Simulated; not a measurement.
# KCdF3 (Pm-3m): the cell at rest

Task: relax KCdF3 (Pm-3m) tightly.

Program: an electronic-structure code. Level of theory: DFT PBEsol, scalar-relativistic, plane waves, PAW; PAW set soft_1. Results are calculated unless marked as measured.

## 1. The starting structure

Symmetry: Pm-3m, No. 221, cubic system. Conventional cell: a = 4.382 Å, b = 4.382 Å, c = 4.382 Å, α = 90.00°, β = 90.00°, γ = 90.00°. K has 12 F at 3.10 Å nearest. Nearest to Cd lie 6 F at 2.19 Å. F has 2 Cd at 2.19 Å and 4 K at 3.10 Å nearest. Farther neighbours and most contacts between anions are not listed.

Coordinates:

```cif
data_structure
_symmetry_space_group_name_H-M 'Pm-3m'
_symmetry_Int_Tables_number 221
_cell_length_a 4.3821
_cell_length_b 4.3821
_cell_length_c 4.3821
_cell_angle_alpha 90.000
_cell_angle_beta 90.000
_cell_angle_gamma 90.000
_cell_volume 84.15
loop_
_atom_site_label
_atom_site_type_symbol
_atom_site_symmetry_multiplicity
_atom_site_Wyckoff_symbol
_atom_site_fract_x
_atom_site_fract_y
_atom_site_fract_z
_atom_site_occupancy
K1 K 1 a 0.00000 0.00000 0.00000 1
Cd1 Cd 1 b 0.50000 0.50000 0.50000 1
F1 F 3 c 0.00000 0.50000 0.50000 1
```

## 2. A coarse first look

First a cheap look: the gap decides the mesh and the occupations, the pressure tells how far the cell has to move.

The input, input.yaml:

```yaml
crystal:
  lattice:
    - [4.38208902, 0.0, 0.0]
    - [0.0, 4.38208902, 0.0]
    - [0.0, 0.0, 4.38208902]
  atoms:
    - { symbol: K, position: [0.0, 0.0, 0.0] }
    - { symbol: Cd, position: [0.5, 0.5, 0.5] }
    - { symbol: F, position: [0.0, 0.5, 0.5] }
    - { symbol: F, position: [0.5, 0.0, 0.5] }
    - { symbol: F, position: [0.5, 0.5, 0.0] }
kpoints:
  mp_grid: { grid: [4, 4, 4] }
hamiltonian:
  xc: pbesol
  pseudopotentials: { kind: paw, paw: { folder: soft_1 }, xc_functional: pbe }
scf:
  occupations: { method: gaussian, width: 0.1 }
output:
  forces: true
  stress: true
  eigenvalues: true
```

Command:

```sh
> dft run input.yaml --threads 4 --pin off --max-ram 10240MiB --backend cpu --events-out ev --progress --plain --runs-dir out
```

Numbers of over 12 decimals in the logs are rounded to 6 here.

The program printed:

```text
Engine: dft, aarch64-unknown-linux-gnu
Pseudopotentials: kind: paw
Pseudopotential: K, paw, valence charge 9, recommended cutoff 420 eV (normal), soft_1/K.paw
Pseudopotential: Cd, paw, valence charge 20, recommended cutoff 420 eV (normal), soft_1/Cd.paw
Pseudopotential: F, paw, valence charge 7, recommended cutoff 420 eV (normal), soft_1/F.paw
Functional definition: PBEsol
  exchange = pbesol_x
[...]
P = ⅓ Tr σ = 0.1451 GPa (1.451 kbar)
--- Band table (eV; the first three rows and the last of 10) ---
  k-point 0: bands = [... 21 lower, 2.1217, 2.1824, 2.1824, 2.1824, 6.9371, 12.1596, 12.1596, 12.5456]
  k-point 1: bands = [... 21 lower, 2.1283, 2.1283, 2.2438, 2.2438, 7.9223, 11.9291, 12.5031, 13.1527]
  k-point 2: bands = [... 21 lower, 2.1125, 2.2277, 2.3333, 2.3333, 9.4939, 10.8365, 12.8771, 13.8814]
  k-point 9: bands = [... 21 lower, 2.5433, 2.5433, 3.9765, 3.9765, 11.6091, 11.6091, 11.6091, 12.7737]
[key lines of the parts left out:]
SCF converged after 9 iterations
Free energy (F): -12105.116797 eV
Fermi energy:    5.460468 eV
```

Elapsed: 1.3 s, on 4 threads of Arm Neoverse V1, shared host; peak memory 0.34 GiB; 2.8 s of CPU time.

A gap read on the k-mesh alone can miss the band edges.

Numbers from this step:

```
pressure           : 0.1451 GPa
gap on the k-mesh  : 2.961 eV
volume per atom    : 16.83 Å³
direct gap on mesh : 4.755 eV
```

The coarse mesh shows a gap of 2.96 eV and a pressure of 0.1 GPa.

## 3. Relaxation

The cell and atoms are relaxed, since residual forces and stress would shift the frequencies.

input.yaml, the sections that differ from step 2:

```yaml
kpoints:
  mp_grid: { grid: [6, 6, 6] }
scf:
  occupations: { method: gaussian, width: 0.02 }
relax:
  adjacent_minimum: "off"
  f_tol: 0.005
  max_steps: 80
  cell: { stress_tol: 0.05 }
# crystal, hamiltonian, output: as in step 2
```

The program printed:

```text
[...]
Crystal: 5 atoms, lattice volume = 84.148 Å³
Basis set: ecut = 420 eV, 1647 PW (Γ), exchange–correlation on 60×60×60 points (8 copies of the dense FFT grid, shifted against one another)
Bands: 30, of which v1, the nominal top of the filled ones, is band 25 counted from 1 (24 counted from 0)
Symmetry: 48 space group operations
[...]
k-points: 20 of 216
[...]
SCF iter   1: F=—  HF=-12114.344758 eV  |F-HF|=—  |Δ(HF+E_count)|=         —  Δρ=2.08e-1  dr2=3.06e1  ethr=3.10e-3  ⟨swp⟩=6.7  Hψ=2631  notcnv=0
[...]
SCF iter   9: F=-12105.116602 eV  HF=-12105.116602 eV  |F-HF|=1.83e-8  |Δ(HF+E_count)|=   6.10e-7  Δρ=3.43e-6  dr2=7.91e-9  ethr=2.00e-10  ⟨swp⟩=10.8  Hψ=2622  notcnv=0
SCF 1 converged in 9 iterations: F = -12105.116602 eV  dr2 = 7.91e-9
[...]
relax step   1: F+E_penalty+E_count = -12105.11660183 eV  Δ(F+E_penalty+E_count) = +0.000e0 eV  max|allowed force component| = 2.614e-29 eV/Å  Δτ_max = 0.0000 Å  P = +0.144 GPa  Ω = 84.148 Å³  (9 SCF iters, dr2 threshold 1.00e-7 eV, accepted)
Crystal: 5 atoms, lattice volume = 84.309 Å³
[...]
iter 1 solved again at ethr=1.31e-7 eV; its pass at ethr=3.10e-3 eV (dr2=6.57e-5 eV) is discarded
[...]
SCF iter   5: F=-12105.116406 eV  HF=-12105.116406 eV  |F-HF|=8.36e-9  |Δ(HF+E_count)|=  2.15e-10  Δρ=4.09e-6  dr2=9.55e-9  ethr=1.04e-10  ⟨swp⟩=4.0  Hψ=1818  notcnv=0
SCF 2 converged in 5 iterations: F = -12105.116406 eV  dr2 = 9.55e-9
relax step   2: F+E_penalty+E_count = -12105.11640618 eV  Δ(F+E_penalty+E_count) = +1.956e-4 eV  max|allowed force component| = 5.480e-29 eV/Å  Δτ_max = 0.0000 Å  P = +0.017 GPa  Ω = 84.309 Å³  energy of the carried Pulay correction = -2.764e-4 eV  (5 SCF iters, dr2 threshold 5.18e-8 eV, accepted)
[...]
SCF iter   1: F=—  HF=-12105.117120 eV  |F-HF|=—  |Δ(HF+E_count)|=         —  Δρ=2.06e-5  dr2=1.03e-7  ethr=2.53e-7  ⟨swp⟩=3.0  Hψ=3870  notcnv=0
eigensolver tolerance schedule: the retry pair's looser diagonalisation over-reported the residual by 1230.75 of it (diagonalisation noise at 0.11 of the residual, at the tolerance the schedule requests for it); recorded, not acted on — ethr = c·dr2/N_el stays at c = 1.0e-1
[...]
SCF iter   2: F=—  HF=-12105.116651 eV  |F-HF|=—  |Δ(HF+E_count)|=   4.69e-4  Δρ=1.23e-5  dr2=8.13e-8  ethr=2.06e-10  ⟨swp⟩=3.0  Hψ=1328  notcnv=0
[...]
SCF iter   7: F=-12105.116651 eV  HF=-12105.116651 eV  |F-HF|=1.82e-12  |Δ(HF+E_count)|=  7.46e-11  Δρ=1.45e-7  dr2=9.36e-12  ethr=1.00e-12  ⟨swp⟩=3.0  Hψ=2059  notcnv=0
SCF 3 converged in 7 iterations: F = -12105.116651 eV  dr2 = 9.36e-12
relax step   3: F+E_penalty+E_count = -12105.11665107 eV  Δ(F+E_penalty+E_count) = -2.449e-4 eV  max|allowed force component| = 4.049e-29 eV/Å  Δτ_max = 0.0000 Å  P = +0.024 GPa  Ω = 84.309 Å³  stress off target by 2.38e-2 GPa  SCF on the basis re-selected at this cell (its energy is not comparable with the rows above)  (7 SCF iters)
basis re-selected at this cell: Δ(F+E_penalty+E_count) = -2.449e-4 eV, ΔP = +0.007 GPa vs the last step (what re-selecting the basis moved, of the pressure what is left beyond the Pulay correction that the steps carried, after the strain that the cell walked since its last selection, with what the two solves' SCF thresholds leave and, on support functions, any second-order correction that the steps lacked; it is no m [...]
SCF converged after 7 iterations
Free energy (F): -12105.116651 eV
[...]
Internal energy: -12105.116651 eV  (E = F + TS)
E sigma→0 (E₀):  -12105.116651 eV
Fermi energy:    5.428225 eV
[...]
--- Stress (GPa, compression-positive) ---
        0.023826      -0.000000       0.000000
       -0.000000       0.023826      -0.000000
        0.000000      -0.000000       0.023826
  P = ⅓ Tr σ = 0.0238 GPa (0.238 kbar)
--- Band table (eV; the first three rows and the last of 20) ---
  k-point 0: bands = [... 21 lower, 2.1059, 2.1659, 2.1659, 2.1659, 6.9081, 12.1396, 12.1396, 12.5129, ... 1 higher]
  k-point 1: bands = [... 21 lower, 2.1158, 2.1158, 2.1888, 2.1888, 7.3726, 12.1201, 12.3077, 12.7249, ... 1 higher]
  k-point 2: bands = [... 21 lower, 2.1050, 2.1185, 2.2696, 2.2696, 8.5156, 11.5313, 12.6645, 13.6826, ... 1 higher]
  k-point 19: bands = [... 21 lower, 2.5261, 2.5261, 3.9482, 3.9482, 11.5846, 11.5846, 11.5846, 12.7334, ... 1 higher]
--- Relaxed structure (2 steps of the walk, 2 accepted, 1 SCFs on fresh bases) ---
  F+E_penalty+E_count = -12105.11665107 eV   max|allowed force component| = 4.049e-29 eV/Å   (the final SCF, on the basis selected at the relaxed cell)
  cell:  # Å, volume = 84.3090 Å³
    - [4.384883, 0, 0]
    - [0, 4.384883, 0.0]
    - [0, 0.0, 4.384883]
  atoms:
    - { symbol: K, position: [0, 0, 0] }
    - { symbol: Cd, position: [0.500000, 0.500000, 0.500000] }
    - { symbol: F, position: [0, 0.500000, 0.500000] }
    - { symbol: F, position: [0.500000, 0, 0.500000] }
    - { symbol: F, position: [0.500000, 0.500000, 0] }
```

Elapsed: 2.8 s, on 4 threads; peak memory 0.4 GiB.

Little changed from the start: no atom moved by 0.005 Å and no cell edge by 0.1 %.

This step gave:

```yaml
pressure: 0.02383 GPa
gap_on_the_k_mesh: 2.960 eV
volume_per_atom: 16.86 Å³
direct_gap_on_mesh: 4.742 eV
```

In this step the volume went from 16.83 to 16.86 Å³/atom.

## 4. Tight relaxation

Phonons need a cell at rest on their own settings, so the relaxation is repeated with tight tolerances on forces and stress, using the mesh and the filling of the phonon run that follows.

input.yaml, the sections that differ from step 3:

```yaml
crystal:
  lattice:
    - [4.3848825845, 0.0, 0.0]
    - [0.0, 4.3848825845, 0.0]
    - [0.0, 0.0, 4.3848825845]
  atoms:
    - { symbol: K, position: [0.0, 0.0, 0.0] }
    - { symbol: Cd, position: [0.5, 0.5, 0.5] }
    - { symbol: F, position: [0.0, 0.5, 0.5] }
    - { symbol: F, position: [0.5, 0.0, 0.5] }
    - { symbol: F, position: [0.5, 0.5, 0.0] }
kpoints:
  mp_grid: { grid: [8, 8, 8] }
scf:
  occupations: { method: fixed }
relax:
  adjacent_minimum: "off"
  f_tol: 0.001
  max_steps: 60
  cell: { stress_tol: 0.01 }
# hamiltonian, output: as in step 3
```

The program printed:

```text
[...]
Crystal: 5 atoms, lattice volume = 84.309 Å³
Basis set: ecut = 420 eV, 1647 PW (Γ), exchange–correlation on 60×60×60 points (8 copies of the dense FFT grid, shifted against one another)
Bands: 30, of which v1, the nominal top of the filled ones, is band 25 counted from 1 (24 counted from 0)
[... 1 set-up line as in the run before ...]
[...]
k-points: 35 of 512
[...]
--- Relaxed structure (2 steps of the walk, 2 accepted, 1 SCFs on fresh bases) ---
[...]
cell:  # Å, volume = 84.3364 Å³
    - [4.385359, 0, 0.0]
    - [0, 4.385359, 0]
    - [0.0, 0, 4.385359]
  atoms:
    - { symbol: K, position: [0, 0, 0] }
    - { symbol: Cd, position: [0.5, 0.5, 0.5] }
    - { symbol: F, position: [0, 0.5, 0.5] }
    - { symbol: F, position: [0.5, 0, 0.5] }
    - { symbol: F, position: [0.5, 0.5, 0] }
[key lines of the parts left out:]
SCF converged after 9 iterations
Free energy (F): -12105.116770 eV
Fermi energy:    3.943393 eV
P = ⅓ Tr σ = 0.0040 GPa (0.040 kbar)
```

It took 4.5 s on 4 threads; peak memory 0.42 GiB; 16 s of CPU time.

Little changed from the start: no atom moved by 0.005 Å and no cell edge by 0.1 %.

This step gave:

```
pressure           : 0.004008 GPa
volume per atom    : 16.87 Å³
direct gap on mesh : 4.740 eV
```

The forces vanish by symmetry and the pressure is 0.004 GPa, within the tolerances set. The cell now holds 16.87 Å³/atom.

## 5. What came out

```
space group after relaxation (within 0.01 Å) : Pm-3m
lattice constant a                           : 4.385 Å
lattice constant b                           : 4.385 Å
lattice constant c                           : 4.385 Å
volume per atom                              : 16.9 Å³
gap on the k-mesh                            : 2.96 eV
```

The forces vanish by symmetry and the pressure is 0.004 GPa, within the tolerances set. The cell now holds 16.87 Å³/atom. The relaxation keeps the symmetry of its start, so it says nothing on stability against lower symmetry. The PAW files were made for PBE and serve the other functionals too.

[Logs are printed without paths, hosts, clocks, repeated set-up lines and the standing remarks that a program may print on its own settings, such as how far it seeks lower states.]

[Hosts, paths, dates, database ids (printed as entryN), source tags and the programs' standing remarks are cut or masked in the printed files.]
